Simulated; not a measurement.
## B_O in SiO2 (P3_121), charge −1

Wanted: the geometry of B_O at charge −1 in SiO2 (P3_121), and the states that it brings. We take a cell of 72 host atoms with 1 O taken out and 1 B put in.

Main program and level: unnamed code; plane-wave PAW DFT, r2SCAN; relaxation and single points of a defect supercell at fixed charge in a uniform background.

### 1. The starting structure

The cell holds 72 atoms: 24 Si, 47 O and 1 B. Its edges and angles: a = 9.842 Å, b = 9.842 Å, c = 10.833 Å, α = 90.0°, β = 90.0°, γ = 120.0°. It derives from SiO2 (space group P3_121). Nearest the centre at fractional (0.293, 0.428, 0.559): B14 at 0.00 Å, Si10 at 1.61 Å, Si30 at 1.62 Å, O16 at 2.62 Å, O34 at 2.62 Å, O9 at 2.62 Å, O35 at 2.64 Å, O4 at 2.65 Å. The cell carries charge −1.

Screening for the image-charge correction: ε∞ = (2.49, 2.49, 2.52), ε0 = (4.64, 4.64, 4.86), computed on the host (DFPT, PBEsol, on the r2SCAN cell), and a cell off the functional's own equilibrium shifts the ionic part.

The cell's shortest repeat is 9.8 Å.

### 2. Relaxing the atoms, r2SCAN

Each atom starts 0.05 Å or so off its site in a random direction. Forces are taken at one point at (¼, ¼, ¼). The cell holds 1 electron more than the neutral one, with a uniform background that keeps it neutral on the whole.

File qm1.relax/input.yaml:

```yaml
crystal:
  lattice:
    - [9.84220413, 0.0, 0.0]
    - [-4.92110207, 8.52359881, 0.0]
    - [0.0, 0.0, 10.83306953]
  atoms:
    - { symbol: Si, position: [0.26551436, 0.26551436, 0.0] }
    - { symbol: Si, position: [0.0, 0.23448564, 0.33333333] }
    - { symbol: Si, position: [0.23448564, 0.0, 0.16666667] }
    - { symbol: O, position: [0.13451903, 0.2066065, 0.39229212] }
    - { symbol: O, position: [0.2933935, 0.42791253, 0.05895878] }
    - { symbol: O, position: [0.07208747, 0.36548097, 0.22562545] }
    - { symbol: O, position: [0.2066065, 0.13451903, 0.10770788] }
    - { symbol: O, position: [0.36548097, 0.07208747, 0.27437455] }
    - { symbol: O, position: [0.42791253, 0.2933935, 0.44104122] }
    - { symbol: Si, position: [0.26551436, 0.26551436, 0.5] }
    - { symbol: Si, position: [0.0, 0.23448564, 0.83333333] }
    - { symbol: Si, position: [0.23448564, 0.0, 0.66666667] }
    - { symbol: O, position: [0.13451903, 0.2066065, 0.89229212] }
    - { symbol: B, position: [0.2933935, 0.42791253, 0.55895878] }
    - { symbol: O, position: [0.07208747, 0.36548097, 0.72562545] }
    - { symbol: O, position: [0.2066065, 0.13451903, 0.60770788] }
    - { symbol: O, position: [0.36548097, 0.07208747, 0.77437455] }
    - { symbol: O, position: [0.42791253, 0.2933935, 0.94104122] }
    - { symbol: Si, position: [0.26551436, 0.76551436, 0.0] }
    - { symbol: Si, position: [0.0, 0.73448564, 0.33333333] }
    - { symbol: Si, position: [0.23448564, 0.5, 0.16666667] }
    - { symbol: O, position: [0.13451903, 0.7066065, 0.39229212] }
    - { symbol: O, position: [0.2933935, 0.92791253, 0.05895878] }
    - { symbol: O, position: [0.07208747, 0.86548097, 0.22562545] }
    - { symbol: O, position: [0.2066065, 0.63451903, 0.10770788] }
    - { symbol: O, position: [0.36548097, 0.57208747, 0.27437455] }
    - { symbol: O, position: [0.42791253, 0.7933935, 0.44104122] }
    - { symbol: Si, position: [0.26551436, 0.76551436, 0.5] }
    - { symbol: Si, position: [0.0, 0.73448564, 0.83333333] }
    - { symbol: Si, position: [0.23448564, 0.5, 0.66666667] }
    - { symbol: O, position: [0.13451903, 0.7066065, 0.89229212] }
    - { symbol: O, position: [0.2933935, 0.92791253, 0.55895878] }
    - { symbol: O, position: [0.07208747, 0.86548097, 0.72562545] }
    - { symbol: O, position: [0.2066065, 0.63451903, 0.60770788] }
    - { symbol: O, position: [0.36548097, 0.57208747, 0.77437455] }
    - { symbol: O, position: [0.42791253, 0.7933935, 0.94104122] }
    - { symbol: Si, position: [0.76551436, 0.26551436, 0.0] }
    - { symbol: Si, position: [0.5, 0.23448564, 0.33333333] }
    - { symbol: Si, position: [0.73448564, 0.0, 0.16666667] }
    - { symbol: O, position: [0.63451903, 0.2066065, 0.39229212] }
    - { symbol: O, position: [0.7933935, 0.42791253, 0.05895878] }
    - { symbol: O, position: [0.57208747, 0.36548097, 0.22562545] }
    - { symbol: O, position: [0.7066065, 0.13451903, 0.10770788] }
    - { symbol: O, position: [0.86548097, 0.07208747, 0.27437455] }
    - { symbol: O, position: [0.92791253, 0.2933935, 0.44104122] }
    - { symbol: Si, position: [0.76551436, 0.26551436, 0.5] }
    - { symbol: Si, position: [0.5, 0.23448564, 0.83333333] }
    - { symbol: Si, position: [0.73448564, 0.0, 0.66666667] }
    - { symbol: O, position: [0.63451903, 0.2066065, 0.89229212] }
    - { symbol: O, position: [0.7933935, 0.42791253, 0.55895878] }
    - { symbol: O, position: [0.57208747, 0.36548097, 0.72562545] }
    - { symbol: O, position: [0.7066065, 0.13451903, 0.60770788] }
    - { symbol: O, position: [0.86548097, 0.07208747, 0.77437455] }
    - { symbol: O, position: [0.92791253, 0.2933935, 0.94104122] }
    - { symbol: Si, position: [0.76551436, 0.76551436, 0.0] }
    - { symbol: Si, position: [0.5, 0.73448564, 0.33333333] }
    - { symbol: Si, position: [0.73448564, 0.5, 0.16666667] }
    - { symbol: O, position: [0.63451903, 0.7066065, 0.39229212] }
    - { symbol: O, position: [0.7933935, 0.92791253, 0.05895878] }
    - { symbol: O, position: [0.57208747, 0.86548097, 0.22562545] }
    - { symbol: O, position: [0.7066065, 0.63451903, 0.10770788] }
    - { symbol: O, position: [0.86548097, 0.57208747, 0.27437455] }
    - { symbol: O, position: [0.92791253, 0.7933935, 0.44104122] }
    - { symbol: Si, position: [0.76551436, 0.76551436, 0.5] }
    - { symbol: Si, position: [0.5, 0.73448564, 0.83333333] }
    - { symbol: Si, position: [0.73448564, 0.5, 0.66666667] }
    - { symbol: O, position: [0.63451903, 0.7066065, 0.89229212] }
    - { symbol: O, position: [0.7933935, 0.92791253, 0.55895878] }
    - { symbol: O, position: [0.57208747, 0.86548097, 0.72562545] }
    - { symbol: O, position: [0.7066065, 0.63451903, 0.60770788] }
    - { symbol: O, position: [0.86548097, 0.57208747, 0.77437455] }
    - { symbol: O, position: [0.92791253, 0.7933935, 0.94104122] }
  host:
    repeats: [2, 2, 2]
    atoms:
      - { symbol: Si, position: [0.53102872, 0.53102872, 0.0] }
      - { symbol: Si, position: [0.0, 0.46897128, 0.66666667] }
      # ... 7 more atoms of the perfect host
total_charge: -1
basis:
  ecutwfc: 500
  xc_grid: 2
hamiltonian:
  xc: r2scan
  pseudopotentials: { kind: paw, paw: { folder: soft_1 } }
kpoints:
  mp_grid: { grid: [1, 1, 1], shift: [0.25, 0.25, 0.25] }
scf:
  occupations: { method: fixed }
  max_iter: 100
output:
  forces: true
  charged_corrections:
    epsilon: [2.49, 2.49, 2.52]
    static_epsilon: [4.64, 4.64, 4.86]
    defect_position: [0.293394, 0.427913, 0.558959]
relax:
  f_tol: 0.02
  max_steps: 80
  random_displacement: { amplitude: 0.05, seed: 6920 }
checkpoint:
  write: "../qm1.relax.run"
  compress: false
  write_wavefunctions: true
  write_every: 100000
```

Launch:

```sh
> dft run input.yaml --threads 4 --pin off --max-ram 15073MiB --backend cpu --events-out ev --progress --plain --runs-dir out
```

Numbers of over 12 decimals in the logs are rounded to 6 here.

The program printed:

```text
[... repeated set-up lines and file paths are left out, and long positions are rounded to six places ...]
Engine: dft, aarch64-unknown-linux-gnu
Pseudopotentials: kind: paw
Pseudopotential: Si, paw, valence charge 4, recommended cutoff 500 eV (meta_gga), soft_1/Si.paw
Pseudopotential: O, paw, valence charge 6, recommended cutoff 500 eV (meta_gga), soft_1/O.paw
Pseudopotential: B, paw, valence charge 3, recommended cutoff 500 eV (meta_gga), soft_1/B.paw
Functional definition: r2SCAN
  parameter k0 = 0.174
  parameter k1 = 0.065
  parameter a1 = 4.9479
  exchange = r2scan_x(k0 = k0, k1 = k1, a1 = a1)
  correlation = r2scan_c
Crystal: 72 atoms, lattice volume = 908.797 Å³
Basis set: ecut = 500 eV, 23025 PW (Γ), exchange–correlation on 144×144×160 points (8 copies of the dense FFT grid, shifted against one another)
Bands: 263, of which v1, the nominal top of the filled ones, is band 191 counted from 1 (190 counted from 0)
Symmetry: 1 space group operations
k-points: 1
Non-local potential: Si, projectors of the file, l = 0: 2, l = 1: 2, l = 2: 1
Non-local potential: O, projectors of the file, l = 0: 2, l = 1: 2, l = 2: 1
Non-local potential: B, projectors of the file, l = 0: 2, l = 1: 2, l = 2: 1
PAW form: soft (Blöchl's): semilocal exchange-correlation on the pseudo side does not see the compensation charge
PAW frozen core: Si, regenerated for the run's functional (the file was generated under x = pbe(κ = 0.804, μ = 0.219515), c = pbe(β = 0.066725))
PAW frozen core: O, regenerated for the run's functional (the file was generated under x = pbe(κ = 0.804, μ = 0.219515), c = pbe(β = 0.066725))
PAW frozen core: B, regenerated for the run's functional (the file was generated under x = pbe(κ = 0.804, μ = 0.219515), c = pbe(β = 0.066725))
PAW one-centre angular grid: Si, 302 points (default); XC on 160 Gauss nodes
PAW one-centre angular grid: O, 302 points (default); XC on 160 Gauss nodes
PAW one-centre angular grid: B, 302 points (default); XC on 223 of its mesh's 2233 points in the sphere
Initial density: superposition of atomic densities (chi_scale 0.1, normalization cell, long waves kept (reshape's long-wave potential 0.43 eV rms))
Initial wavefunctions: pseudopotential atomic-orbital guess
Functional: x = r2scan, c = r2scan; τ floored in thin density (d = 2e-4 eV/Å³)
SCF iter   1: F=—  HF=-42322.589665 eV  |F-HF|=—  |Δ(HF+E_count)|=         —  Δρ=1.26e-1  dr2=1.46e2  dr2_τ=1.59e1  ethr=3.10e-3  ⟨swp⟩=5.0  Hψ=932  notcnv=0  defer=67
preconditioner: auto → Resta (q_TF=auto, 2.361 Å⁻¹)  ε∞=2.6  [insulator: Δε(μ)=0.024 eV  Ē_g=18.956 eV  n_scr=212 (ndim 8)  ℏωp=24.1 eV  f_vac=0.002  ε∞_Penn≈2.6]
SCF iter   2: F=—  HF=-42288.705073 eV  |F-HF|=—  |Δ(HF+E_count)|=    3.39e1  Δρ=4.56e-2  dr2=1.33e1  dr2_τ=2.47e0  ethr=3.10e-3  ⟨swp⟩=4.0  Hψ=622  notcnv=0  defer=70
SCF iter   3: F=—  HF=-42290.482945 eV  |F-HF|=—  |Δ(HF+E_count)|=    1.78e0  Δρ=2.26e-2  dr2=3.21e0  dr2_τ=1.67e-1  ethr=3.10e-3  ⟨swp⟩=3.0  Hψ=374  notcnv=0  defer=70
SCF iter   4: F=—  HF=-42290.894110 eV  |F-HF|=—  |Δ(HF+E_count)|=   4.11e-1  Δρ=1.75e-2  dr2=2.49e0  dr2_τ=5.65e-2  ethr=8.41e-4  ⟨swp⟩=3.0  Hψ=372  notcnv=0  defer=70
SCF iter   5: F=—  HF=-42290.791529 eV  |F-HF|=—  |Δ(HF+E_count)|=   1.03e-1  Δρ=6.65e-3  dr2=3.81e-1  dr2_τ=9.12e-3  ethr=6.51e-4  ⟨swp⟩=3.0  Hψ=274  notcnv=0  defer=70
SCF iter   6: F=—  HF=-42290.796852 eV  |F-HF|=—  |Δ(HF+E_count)|=   5.32e-3  Δρ=5.95e-3  dr2=2.97e-1  dr2_τ=5.36e-3  ethr=9.98e-5  ⟨swp⟩=3.0  Hψ=201  notcnv=0  defer=70
SCF iter   7: F=—  HF=-42290.802200 eV  |F-HF|=—  |Δ(HF+E_count)|=   5.35e-3  Δρ=4.99e-3  dr2=2.12e-1  dr2_τ=1.56e-3  ethr=7.77e-5  ⟨swp⟩=2.0  Hψ=198  notcnv=0  defer=70
SCF iter   8: F=—  HF=-42290.805923 eV  |F-HF|=—  |Δ(HF+E_count)|=   3.72e-3  Δρ=4.89e-3  dr2=2.07e-1  dr2_τ=2.60e-3  ethr=5.54e-5  ⟨swp⟩=2.0  Hψ=198  notcnv=0  defer=70
SCF iter   9: F=—  HF=-42290.810189 eV  |F-HF|=—  |Δ(HF+E_count)|=   4.27e-3  Δρ=6.31e-3  dr2=3.43e-1  dr2_τ=1.92e-3  ethr=5.42e-5  ⟨swp⟩=2.0  Hψ=197  notcnv=0  defer=70
SCF iter  10: F=—  HF=-42290.803497 eV  |F-HF|=—  |Δ(HF+E_count)|=   6.69e-3  Δρ=2.17e-3  dr2=4.09e-2  dr2_τ=8.28e-4  ethr=5.42e-5  ⟨swp⟩=2.0  Hψ=198  notcnv=0  defer=67
SCF iter  11: F=—  HF=-42290.805926 eV  |F-HF|=—  |Δ(HF+E_count)|=   2.43e-3  Δρ=4.60e-3  dr2=1.81e-1  dr2_τ=1.54e-3  ethr=1.07e-5  ⟨swp⟩=2.0  Hψ=197  notcnv=0  defer=70  recentre
SCF iter  12: F=—  HF=-42290.803680 eV  |F-HF|=—  |Δ(HF+E_count)|=   2.25e-3  Δρ=2.06e-3  dr2=3.78e-2  dr2_τ=3.60e-4  ethr=1.07e-5  ⟨swp⟩=2.0  Hψ=199  notcnv=0  defer=70
SCF iter  13: F=—  HF=-42290.803084 eV  |F-HF|=—  |Δ(HF+E_count)|=   5.96e-4  Δρ=7.01e-4  dr2=4.21e-3  dr2_τ=3.80e-5  ethr=9.88e-6  ⟨swp⟩=2.0  Hψ=198  notcnv=0  defer=70
SCF iter  14: F=—  HF=-42290.803790 eV  |F-HF|=—  |Δ(HF+E_count)|=   7.06e-4  Δρ=1.16e-4  dr2=1.16e-4  dr2_τ=1.87e-6  ethr=1.10e-6  ⟨swp⟩=2.0  Hψ=264  notcnv=0  defer=67
SCF iter  15: F=-42290.803777 eV  HF=-42290.803779 eV  |F-HF|=1.59e-6  |Δ(HF+E_count)|=   1.13e-5  Δρ=3.00e-5  dr2=7.95e-6  dr2_τ=1.42e-7  ethr=2.62e-9  ⟨swp⟩=4.0  Hψ=946  notcnv=0
SCF 1 converged in 15 iterations: F = -42290.803777 eV  dr2 = 7.95e-6
  greatest PAW one-centre occupation: 0.875 electrons in one spin orbital (limit 2), on the O atom at site 15 (counted from 0), in its partial waves of l = 0
relax step   1: F+E_penalty+E_count = -42290.80377736 eV  Δ(F+E_penalty+E_count) = +0.000e0 eV  max|allowed force component| = 8.128e0 eV/Å  Δτ_max = 0.0000 Å  (15 SCF iters, dr2 threshold 1.00e-5 eV, accepted)
[... the SCF cycles and remarks between the steps are left out from here to the last step ...]
relax step   2: F+E_penalty+E_count = -42294.58694333 eV  Δ(F+E_penalty+E_count) = -3.783e0 eV  max|allowed force component| = 4.493e0 eV/Å  Δτ_max = 0.1392 Å  (7 SCF iters, dr2 threshold 1.00e-4 eV, accepted)
relax step   3: F+E_penalty+E_count = -42296.69475247 eV  Δ(F+E_penalty+E_count) = -2.108e0 eV  max|allowed force component| = 1.716e0 eV/Å  Δτ_max = 0.1948 Å  (6 SCF iters, dr2 threshold 1.00e-4 eV, accepted)
relax step   4: F+E_penalty+E_count = -42297.15135771 eV  Δ(F+E_penalty+E_count) = -4.566e-1 eV  max|allowed force component| = 5.650e-1 eV/Å  Δτ_max = 0.2000 Å  (6 SCF iters, dr2 threshold 1.00e-4 eV, accepted)
relax step   5: F+E_penalty+E_count = -42297.25039392 eV  Δ(F+E_penalty+E_count) = -9.904e-2 eV  max|allowed force component| = 3.849e-1 eV/Å  Δτ_max = 0.1256 Å  (5 SCF iters, dr2 threshold 3.46e-5 eV, accepted)
relax step   6: F+E_penalty+E_count = -42297.35503698 eV  Δ(F+E_penalty+E_count) = -1.046e-1 eV  max|allowed force component| = 4.992e-1 eV/Å  Δτ_max = 0.1786 Å  (7 SCF iters, dr2 threshold 1.61e-5 eV, accepted)
relax step   7: F+E_penalty+E_count = -42297.42777059 eV  Δ(F+E_penalty+E_count) = -7.273e-2 eV  max|allowed force component| = 4.840e-1 eV/Å  Δτ_max = 0.0736 Å  (6 SCF iters, dr2 threshold 1.00e-4 eV, accepted)
relax step   8: F+E_penalty+E_count = -42297.47310391 eV  Δ(F+E_penalty+E_count) = -4.533e-2 eV  max|allowed force component| = 5.389e-1 eV/Å  Δτ_max = 0.1941 Å  (6 SCF iters, dr2 threshold 1.00e-4 eV, accepted)
relax step   9: F+E_penalty+E_count = -42297.49619595 eV  Δ(F+E_penalty+E_count) = -2.309e-2 eV  max|allowed force component| = 6.098e-1 eV/Å  Δτ_max = 0.1063 Å  (6 SCF iters, dr2 threshold 1.00e-4 eV, accepted)
relax step  10: F+E_penalty+E_count = -42297.55275703 eV  Δ(F+E_penalty+E_count) = -5.656e-2 eV  max|allowed force component| = 5.608e-1 eV/Å  Δτ_max = 0.0937 Å  (6 SCF iters, dr2 threshold 1.00e-4 eV, accepted)
relax step  11: F+E_penalty+E_count = -42297.58674151 eV  Δ(F+E_penalty+E_count) = -3.398e-2 eV  max|allowed force component| = 9.139e-2 eV/Å  Δτ_max = 0.0750 Å  (6 SCF iters, dr2 threshold 1.00e-4 eV, accepted)
relax step  12: F+E_penalty+E_count = -42297.58826458 eV  Δ(F+E_penalty+E_count) = -1.523e-3 eV  max|allowed force component| = 1.241e-1 eV/Å  Δτ_max = 0.0267 Å  (7 SCF iters, dr2 threshold 5.22e-7 eV, accepted)
relax step  13: F+E_penalty+E_count = -42297.58990573 eV  Δ(F+E_penalty+E_count) = -1.641e-3 eV  max|allowed force component| = 2.892e-2 eV/Å  Δτ_max = 0.0254 Å  (6 SCF iters, dr2 threshold 9.62e-7 eV, accepted)
SCF iter   1: F=—  HF=-42297.588738 eV  |F-HF|=—  |Δ(HF+E_count)|=         —  Δρ=4.30e-4  dr2=1.17e-3  dr2_τ=1.48e-2  ethr=4.24e-6  ⟨swp⟩=5.0  Hψ=523  notcnv=0  defer=70
SCF iter   2: F=—  HF=-42297.589467 eV  |F-HF|=—  |Δ(HF+E_count)|=   7.28e-4  Δρ=2.55e-4  dr2=4.23e-4  dr2_τ=1.80e-5  ethr=3.06e-7  ⟨swp⟩=2.0  Hψ=453  notcnv=0  defer=70
SCF iter   3: F=—  HF=-42297.589416 eV  |F-HF|=—  |Δ(HF+E_count)|=   5.02e-5  Δρ=9.47e-5  dr2=5.17e-5  dr2_τ=1.01e-5  ethr=1.11e-7  ⟨swp⟩=2.0  Hψ=371  notcnv=0  defer=67
SCF iter   4: F=—  HF=-42297.590140 eV  |F-HF|=—  |Δ(HF+E_count)|=   7.24e-4  Δρ=3.54e-5  dr2=5.36e-6  dr2_τ=6.69e-7  ethr=1.35e-8  ⟨swp⟩=2.0  Hψ=362  notcnv=0  defer=67
SCF iter   5: F=—  HF=-42297.590142 eV  |F-HF|=—  |Δ(HF+E_count)|=   1.98e-6  Δρ=9.89e-6  dr2=7.21e-7  dr2_τ=9.95e-8  ethr=1.40e-9  ⟨swp⟩=2.0  Hψ=366  notcnv=0  defer=67
SCF iter   6: F=—  HF=-42297.590142 eV  |F-HF|=—  |Δ(HF+E_count)|=   3.06e-8  Δρ=3.84e-6  dr2=1.01e-7  dr2_τ=9.38e-9  ethr=1.89e-10  ⟨swp⟩=2.0  Hψ=374  notcnv=0  defer=67
SCF iter   7: F=-42297.590142 eV  HF=-42297.590142 eV  |F-HF|=6.27e-9  |Δ(HF+E_count)|=   1.72e-8  Δρ=1.34e-6  dr2=1.27e-8  dr2_τ=1.25e-9  ethr=2.62e-11  ⟨swp⟩=5.0  Hψ=794  notcnv=0
SCF 14 converged in 7 iterations: F = -42297.590142 eV  dr2 = 1.27e-8
relax step  14: F+E_penalty+E_count = -42297.59014222 eV  Δ(F+E_penalty+E_count) = -2.365e-4 eV  max|allowed force component| = 1.471e-2 eV/Å  Δτ_max = 0.0084 Å  (7 SCF iters, accepted)
NSCF: frozen V_eff on 1 k-points
the band table was solved once a step of the walk had ended and its energy, with any forces and stress, was formed, with the checks that follow a solve (1456 applications of the Hamiltonian). They found nothing against the state; [...]
iter 1 solved again at ethr=3.34e-12 eV; its pass at ethr=3.10e-3 eV (dr2=1.27e-8 eV) is discarded
SCF iter   1: F=—  HF=-42297.590142 eV  |F-HF|=—  |Δ(HF+E_count)|=         —  Δρ=1.33e-6  dr2=1.26e-8  dr2_τ=1.24e-9  ethr=3.34e-12  ⟨swp⟩=2.0  Hψ=923  notcnv=0
SCF iter   2: F=-42297.590142 eV  HF=-42297.590142 eV  |F-HF|=4.37e-11  |Δ(HF+E_count)|=   1.75e-9  Δρ=4.83e-7  dr2=2.02e-9  dr2_τ=1.80e-10  ethr=3.31e-12  ⟨swp⟩=4.0  Hψ=606  notcnv=0
SCF 15 converged in 2 iterations: F = -42297.590142 eV  dr2 = 2.02e-9
NSCF: frozen V_eff on 1 k-points
the band table was solved once a step of the walk had ended and its energy, with any forces and stress, was formed, with the checks that follow a solve (920 applications of the Hamiltonian). They found nothing against the state; [...]
SCF converged after 2 iterations
Free energy (F): -42297.590142 eV
Harris-Foulkes:  -42297.590142 eV  (|F-HF|=4.37e-11)
Internal energy: -42297.590142 eV  (E = F + TS)
E sigma→0 (E₀):  -42297.590142 eV
Fermi energy:    4.753799 eV
--- Per-component energies (eV) ---
  E_band       = -1865.371770
  E_kinetic    = 9282.945109
  E_local      = -23113.046004  (includes V_loc(G=0)·N_el)
  E_nonlocal   = 2950.753881
  E_hartree    = 8513.604484
  E_xc         = -4689.277326
  E_vxc        = -6170.994451  (∫ρ·V_xc dr)
  E_paw        = -20318.136186  (= ΣΔE_a)
  E_vpaw       = -2226.421158  (= ΣTr[D̂ρ^β])
  E_aug_tail   = 0.013298  (compensation charges beyond the density's cutoff)
  E_vtau       = 384.168462  (kinetic-family band-sum trace: ∫τ·v_τ [+ j·A + Jᵃ·Aᵃ] dr)
  E_ewald      = -14921.093328
  E_core_change = -3.354069  (= ΣΔE_core)
  E_smearing   = -0.000000  (= −TS)
  E_closure    = 0.000000  (closes the sum)
  E_deformation_potential = -11.891312  (in the stress; not in F)
  Σ components = -42297.590142   (vs F -42297.590142, Δ=0.00e0)
--- Forces (eV/Å), atoms counted from 1 ---
  atom   1  Si     0.00048702    -0.00109314    -0.00055786
  atom   2  Si     0.00180363    -0.00325600    -0.00221242
  [... 1 atom left out ...]
  atom   4  O     -0.00191399    -0.00358873    -0.00080917
  [... 4 atoms left out ...]
  atom   9  O     -0.00187841    -0.00042869     0.00225989
  atom  10  Si    -0.00287069    -0.00385768    -0.00205541
  [... 3 atoms left out ...]
  atom  14  B     -0.00438510     0.01470895     0.00448064
  atom  15  O      0.00177169     0.00167739     0.00073119
  atom  16  O      0.00038107     0.00465624    -0.00230190
  [... 9 atoms left out ...]
  atom  26  O      0.00275348     0.00350314    -0.00232274
  [... 3 atoms left out ...]
  atom  30  Si     0.00356124     0.00040675    -0.00294058
  [... 3 atoms left out ...]
  atom  34  O      0.00074473    -0.00107956    -0.00152255
  atom  35  O      0.00250482    -0.00024390    -0.00115236
  [... 37 atoms left out ...]
  max |Σ_I F_I| component: 1.31e-3 eV/Å
--- Charged-cell corrections in eV (Makov–Payne, q = -1.000 e, ε = [4.640, 4.640, 4.860]) ---
  F (periodic)     = -42297.590142  (uncorrected; the corrections below are reported, never added to it)
  E_corr1          = +0.447975  (monopole, q²α_M/2ε̄L, of the cell on which ε is isotropic)
  F Makov-Payne    = -42297.142168  (F + E_corr1; no measured alignment; for a localised charge, not one spread in a band: unchecked)
  no potential alignment in this run, which stands beside a crystal: run the host's input off dft write-host-input, and read the two finished runs by dft place-levels (neither reads a slab, a wire or a sheet, whose cell leaves a vacuum)
--- Band table (eV) ---
  k-point 0: bands = ["-18.1982", "-18.1009", "-18.0082", "-17.9455", [... 255 left out ...] "14.8868", "14.9564", "15.0055", "15.0498"]
--- Relaxed structure (14 steps of the walk, 14 accepted, 0 SCFs on fresh bases) ---
  F+E_penalty+E_count = -42297.59014222 eV   max|allowed force component| = 1.471e-2 eV/Å
  atoms:
    - { symbol: Si, position: [0.269980, 0.266890, -0.001441] }
    - { symbol: Si, position: [-0.001098, 0.225025, 0.328895] }
    [... 1 atom left out ...]
    - { symbol: O, position: [0.141195, 0.204233, 0.382429] }
    [... 4 atoms left out ...]
    - { symbol: O, position: [0.432316, 0.269047, 0.445372] }
    - { symbol: Si, position: [0.280110, 0.281250, 0.488539] }
    [... 3 atoms left out ...]
    - { symbol: B, position: [0.337847, 0.502161, 0.511016] }
    - { symbol: O, position: [0.079673, 0.385113, 0.729536] }
    - { symbol: O, position: [0.213405, 0.164242, 0.610807] }
    [... 9 atoms left out ...]
    - { symbol: O, position: [0.339721, 0.567281, 0.271605] }
    [... 3 atoms left out ...]
    - { symbol: Si, position: [0.236776, 0.528000, 0.661598] }
    [... 3 atoms left out ...]
    - { symbol: O, position: [0.196822, 0.666829, 0.625585] }
    - { symbol: O, position: [0.369722, 0.585595, 0.771244] }
    [... 37 atoms left out ...]
```

Wall time 4.4 min (4 threads of Arm Neoverse V1, shared host); peak memory 2.1 GiB; 17 min of CPU time.

(Part 1 of 2 ends here.)

[Logs are printed without paths, hosts, clocks, repeated set-up lines and the standing remarks that a program may print on its own settings, such as how far it seeks lower states.]

[Hosts, paths, dates, database ids (printed as entryN), source tags and the programs' standing remarks are cut or masked in the printed files.]

[A defect's name tells the site on which it was built; relaxed atoms can leave that site.]

[For some hosts the program warned that the k-mesh of the response run may be too coarse for force constants and the static dielectric constant; such warnings are not shown here.]
